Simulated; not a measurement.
# The complex V_N-V_Ga in GaN (F-43m) at charge −1, part 2 of 2

Aim: the structure, spin and electronic states of V_N-V_Ga in GaN (F-43m) with charge −1. The model is a cell of 54 host atoms with 1 N and 1 Ga taken out.

Plane-wave PAW DFT, r2SCAN; relaxation and single points of a defect supercell at fixed charge in a uniform background.

So far: The starting structure; Relaxing the atoms, r2SCAN.

### Step 3. Single point on the relaxed structure

Level of this step: plane-wave PAW DFT, r2SCAN; single point of a charged defect supercell on the structure relaxed with r2SCAN; PAW set soft_1.

This run also reports how far each state near the gap is spread, and the spin density at the nuclei.

The input, qm1_M1.point/input.yaml:

```yaml
crystal:
  checkpoint: "../qm1_M1.relax.run"
  host: checkpoint
total_charge: -1
basis:
  ecutwfc: 500
  xc_grid: 2
hamiltonian:
  xc: r2scan
  pseudopotentials: { kind: paw, paw: { folder: soft_1 } }
kpoints:
  mp_grid: { grid: [2, 2, 2], shift: [0.5, 0.5, 0.5] }
magnetization:
  spin_polarized: true
  initial_magnetization: 1
  spin_locking: { lock_magnetization: hard }
scf:
  occupations: { method: fermi_dirac, width: 0.01 }
  max_iter: 80
output:
  forces: true
  eigenvalues: true
  charged_corrections:
    epsilon: 6.0
    static_epsilon: 10.56
    defect_position: [0.375, 0.375, 0.541667]
  eigenstates: { localisation: true }
  populations: true
  efg: {}
checkpoint:
  read: "../qm1_M1.relax.run"
  write: "../qm1_M1.point.run"
  compress: false
  write_wavefunctions: false
  write_every: 100000
```

Command:

```console
dft run input.yaml --threads 8 --pin off --max-ram 15073MiB --backend cpu --events-out ev --progress --plain --runs-dir out
```

Numbers of over 12 decimals in the logs are rounded to 6 here.

The program printed:

```text
[...]
crystal.checkpoint: the structure is that of <dir>, a `relax` run, at its step 6: its result, under r2scan at a charge of -1 e; 52 atoms read, 0 with a starting moment; crystal.structure_sha256 for this input is
[...]
Crystal: 52 atoms, lattice volume = 614.353 Å³
Basis set: ecut = 500 eV, 15593 PW (Γ), exchange–correlation on 144×144×144 points (8 copies of the dense FFT grid, shifted against one another)
Bands: 287, of which v1, the nominal top of the filled ones, is band 235 counted from 1 (234 counted from 0)
Symmetry: 1 space group operations
[...]
k-points: 4 of 8 (time reversal used)
[...]
Stability of the state it starts from, as read at its close in the collinear treatment: not read, because the mixer in use, unlike msr1, does not test its closes by its own steps (another_mixer); its run was given moments
Starting moments: Σ|m| = 1 μB on 52 of 52 sites; this step starts from the density that it was given
[...]
SCF iter   2: F=-108569.450509 eV  HF=-108569.450509 eV  |F-HF|=1.75e-8  |Δ(HF+E_count)|=   2.01e-8  Δρ=8.83e-7 (↑7.69e-7 ↓8.83e-7)  dr2=1.54e-8  dr2_τ=8.27e-11  dr2_m=1.37e-10  M=1.000 μB ∫|m|=1.234 μB  ethr=5.10e-12  ⟨swp⟩=1.0  Hψ=6316  notcnv=0
SCF 1 converged in 2 iterations: F = -108569.450509 eV  dr2 = 1.54e-8
[...]
this state was not tested for a lower state beside it, because the mixer in use, unlike msr1, does not test its closes by its own steps (another_mixer; see scf.mixing.algorithm and scf.lower_state_search)
SCF converged after 2 iterations
Magnetization: 1.0000 μB (235.0000 up, 234.0000 down)
Absolute magnetization: 1.2346 μB (∫|ρ↑−ρ↓|, with the PAW one-centre terms)
[...]
Per-site moments (μB) at R_I (Å): [(5.5812207601642156e-5, 0.801972), (-0.000697739, 0.798682), (-0.000205944, 0.798682), [... 49 left out ...]
Free energy (F): -108569.450509 eV
[...]
Internal energy: -108569.450451 eV  (E = F + TS)
E sigma→0 (E₀):  -108569.450480 eV
Entropy (-TS):   -0.000059 eV (-0.001 meV/atom)
Fermi energy:    9.738919 (↑ 10.469323, ↓ 9.738919) eV
[...]
--- Forces (eV/Å), atoms counted from 1 ---
  atom   1  Ga     0.00076331     0.00108139    -0.00032322
  atom   2  N      0.00121174     0.00031979     0.00002557
  [... 7 atoms left out ...]
  atom  10  N     -0.00070277     0.00312905     0.00062778
  atom  11  Ga     0.00059650    -0.00096646     0.00003176
  atom  12  N      0.00074773     0.00175439    -0.00029908
  [... 4 atoms left out ...]
  atom  17  Ga    -0.00108847    -0.00058506    -0.00037571
  [... 6 atoms left out ...]
  atom  24  N      0.00112979    -0.00028528    -0.00058360
  [... 2 atoms left out ...]
  atom  27  Ga    -0.00242385    -0.00328757    -0.00371705
  atom  28  N      0.00023783    -0.00027181    -0.00100996
  [... 2 atoms left out ...]
  atom  31  Ga    -0.00141492     0.00244696    -0.00093103
  [... 1 atom left out ...]
  atom  33  Ga    -0.00245713     0.00139269    -0.00020558
  [... 9 atoms left out ...]
  atom  43  Ga     0.00101166    -0.00150782     0.00140783
  [... 9 atoms left out ...]
  max |Σ_I F_I| component: 2.57e-3 eV/Å
--- PAW observables at the nuclei: V_zz in 10²¹ V/m², potentials from the cell's mean, atoms counted from 1 ---
  [... 18 lines on atoms farther from the defect left out ...]
  atom  10  N  V_zz =    +1.525151   η = 0.3301   by run symmetry: allowed
            electrostatic potential = -517.029708 V   contact ρ = 1412.618204 e/Å³   contact ρ_s (e/Å³): all electrons -0.009511, valence -0.010314
  atom  11  Ga V_zz =    -4.420126   η = 0.0901   by run symmetry: allowed
[...]
atom  12  N  V_zz =    -0.661693   η = 0.6972   by run symmetry: allowed
[...]
atom  17  Ga V_zz =    -4.581281   η = 0.1683   by run symmetry: allowed
[...]
atom  24  N  V_zz =    -0.671958   η = 0.6739   by run symmetry: allowed
[...]
atom  27  Ga V_zz =    +6.500033   η = 0.3737   by run symmetry: allowed
[...]
atom  28  N  V_zz =    -1.713548   η = 0.0916   by run symmetry: allowed
[...]
atom  31  Ga V_zz =    +6.405161   η = 0.3499   by run symmetry: allowed
[...]
atom  33  Ga V_zz =    -5.306228   η = 0.0833   by run symmetry: allowed
[...]
atom  43  Ga V_zz =    +6.369914   η = 0.3503   by run symmetry: allowed
[...]
--- Charged-cell corrections in eV (Makov–Payne, q = -1.000 e, ε = 6.000 of the electrons, 10.560 with the ions) ---
[...]
E_corr1          = +0.407697  (monopole, q²α_M/2εL)
  F Makov-Payne    = n/a  (the rows are of the electrons' constant alone; dft place-levels tells what screens the charge)
[...]
--- Band table (eV; the first three rows and the last of 8) ---
[...]
[... further k-points left out ...]
--- Löwdin populations: 52 sites ---
  site symbol       q [e]    m [muB]
     0     Ga     12.1753     0.0002
     1      N      5.8159    -0.0006
  [... 7 atoms left out ...]
     9      N      5.8003    -0.0007
    10     Ga     12.1807    -0.0151
    11      N      5.7564     0.3489
  [... 4 atoms left out ...]
    16     Ga     12.1820    -0.0170
  [... 6 atoms left out ...]
    23      N      5.7569     0.3475
  [... 2 atoms left out ...]
    26     Ga     12.3727    -0.0017
    27      N      5.7900     0.2411
  [... 2 atoms left out ...]
    30     Ga     12.3717    -0.0005
  [... 1 atom left out ...]
    32     Ga     12.1830    -0.0110
  [... 9 atoms left out ...]
    42     Ga     12.3721    -0.0005
  [... 9 atoms left out ...]
  spilling = 0.001791 (of n_electrons = 469.000000)
```

It took 52 s on 8 threads of Arm Neoverse V2, shared host; peak memory 7.7 GiB.

States next to the filling edge at the first k-point, on the run's own zero (eigenstates.tsv). The participation number counts the atoms that a state is spread over, of 52; bands count from 0.

| spin | band | energy (eV) | occupation | participation | largest share on | share |
| --- | --- | --- | --- | --- | --- | --- |
| down | 228 | 8.320 | 1.00 | 28.6 | N28 | 0.07 |
| down | 229 | 8.380 | 1.00 | 17.1 | N28 | 0.15 |
| down | 230 | 8.610 | 1.00 | 25.3 | N24 | 0.10 |
| down | 231 | 8.671 | 1.00 | 25.9 | N28 | 0.08 |
| down | 232 | 8.888 | 1.00 | 27.4 | N24 | 0.07 |
| down | 233 | 9.664 | 1.00 | 3.9 | N28 | 0.48 |
| down | 234 | 9.876 | 0.00 | 4.1 | N12 | 0.34 |
| down | 235 | 11.782 | 0.00 | 31.2 | Ga27 | 0.10 |
| down | 236 | 12.438 | 0.00 | 21.9 | Ga27 | 0.15 |
| down | 237 | 12.543 | 0.00 | 9.6 | Ga43 | 0.20 |
| down | 238 | 13.541 | 0.00 | 46.3 | Ga15 | 0.03 |
| up | 229 | 8.273 | 1.00 | 28.5 | N28 | 0.09 |
| up | 230 | 8.498 | 1.00 | 29.9 | Ga31 | 0.06 |
| up | 231 | 8.583 | 1.00 | 25.1 | N24 | 0.07 |
| up | 232 | 8.779 | 1.00 | 22.2 | N28 | 0.16 |
| up | 233 | 8.982 | 1.00 | 6.9 | N12 | 0.25 |
| up | 234 | 9.061 | 1.00 | 6.4 | N28 | 0.37 |
| up | 235 | 11.767 | 0.00 | 31.8 | Ga27 | 0.10 |
| up | 236 | 12.413 | 0.00 | 21.2 | Ga27 | 0.15 |
| up | 237 | 12.516 | 0.00 | 9.4 | Ga43 | 0.20 |
| up | 238 | 13.524 | 0.00 | 46.5 | Ga15 | 0.03 |
| up | 239 | 13.624 | 0.00 | 46.5 | Ga49 | 0.04 |

Under r2SCAN at the first k-point of a 2×2×2 shifted mesh, the highest filled state is spin down, spread over 4 of 52 atoms, and the lowest empty one, 0.21 eV above it, is spin down, spread over 4 of 52 atoms.

Löwdin populations of the atoms near the centre, and their excess over far atoms of the same element, which can also hold differences between inequivalent host sites (the log counts sites from 0):

```csv
atom,distance from the centre (Å),electrons,excess
Ga27,2.37,12.373,0.196
Ga31,2.37,12.372,0.195
Ga43,2.38,12.372,0.195
N28,2.57,5.790,-0.024
N12,2.58,5.756,-0.058
N24,2.58,5.757,-0.057
Ga17,3.29,12.182,0.005
Ga11,3.29,12.181,0.004
```

The largest moments in the atoms' spheres: N12 0.25, N24 0.25, N28 0.17, N52 0.06, N46 0.04, N34 0.04 μB.

Contact couplings A = (2/3) μ0 ge μB gN μN ρs / (2S h), for each element's most abundant magnetic isotope:

| atom | isotope | distance from the centre (Å) | contact spin density (e/Å³) | A (MHz) |
| --- | --- | --- | --- | --- |
| Ga17 | 69Ga | 3.29 | -0.545 | -86.9 |
| Ga39 | 69Ga | 3.29 | -0.544 | -86.7 |
| Ga11 | 69Ga | 3.29 | -0.460 | -73.3 |
| Ga23 | 69Ga | 3.29 | -0.458 | -73.0 |
| Ga7 | 69Ga | 3.99 | -0.356 | -56.7 |
| Ga19 | 69Ga | 4.00 | -0.354 | -56.5 |
| Ga45 | 69Ga | 3.29 | -0.350 | -55.9 |
| Ga33 | 69Ga | 3.29 | -0.350 | -55.8 |
| Ga25 | 69Ga | 3.99 | -0.255 | -40.7 |
| Ga51 | 69Ga | 5.59 | -0.140 | -22.3 |

From the caveats of place-levels on the r2SCAN run of this state at a 2×2×2 shifted mesh, each cut to its opening words:

- charge −1 (1 μB): it parts from the run at its places by a charge that spreads by about 1.6 Å along one vector (1.3 Å or more is wide), by its potential at epsilon 6, taken for [...]
- charge −1 (1 μB): the far atoms show a dipole or second moment of the defect's charge, for which the correction takes or leaves out 0.302 eV: further moments aren't read, and [...]
- charge −1 (1 μB): its displacements don't fall off away from the defect: farther atoms stand 0.011 Å off the host's places
- charge −1 (1 μB): flagged: stability check not made

### Step 4. What came out

```
charge                                                                 : −1
total moment                                                           : 1.00 μB, locked in the input
energy gained in the first finished relaxation of this state as set up : 1.85 eV, from the randomly displaced start
largest displacement from the ideal sites                              : 0.14 Å
atoms nearest to the centre                                            : Ga 2.37, Ga 2.37, Ga 2.38, N 2.57, N 2.58, N 2.58 Å
correction by place-levels, image charge and alignment (r2SCAN)        : 0.83 eV
highest filled state at the first k-point                              : spin down, spread over 4 of 52 atoms
lowest empty state at the first k-point                                : 0.21 eV above it, spin down, spread over 4 of 52 atoms
largest moment in an atom's sphere                                     : 0.25 μB on N12; 1 other comes within a tenth of that
largest contact hyperfine coupling                                     : -87 MHz (69Ga, Ga17)
```

**Reading.** At charge −1 the cell relaxes by 1.85 eV from its start (a figure that depends in part on that start) in its first finished relaxation; after the last one (r2SCAN) atoms stand up to 0.14 Å from the ideal sites; at the first k-point the highest filled state is spread over 4 of 52 atoms and the lowest empty one lies 0.21 eV above it. place-levels (r2SCAN) holds charge −1 at 1 μB, and puts (0/−1) at 1.05 eV and (−1/−2) at 1.60 eV above the valence top, with a gap of 2.17 eV. The energy fell by 1.846 eV from the randomly displaced start; against the sites as typed, N12 ends farthest off, by 0.14 Å, once the mean shift is taken out. Against a neutral run at the same places, place-levels reads the difference in charge as wide (1.55 Å where it is widest against the cell, wide from 1.35 Å); the carrier so read can be that of either run. Limits: r2SCAN makes the gap too small and tends to spread out bound carriers.

[Logs are printed without paths, hosts, clocks, repeated set-up lines and the standing remarks that a program may print on its own settings, such as how far it seeks lower states.]

[Hosts, paths, dates, database ids (printed as entryN), source tags and the programs' standing remarks are cut or masked in the printed files.]

[A defect's name tells the site on which it was built; relaxed atoms can leave that site.]

[For some hosts the program warned that the k-mesh of the response run may be too coarse for force constants and the static dielectric constant; such warnings are not shown here.]
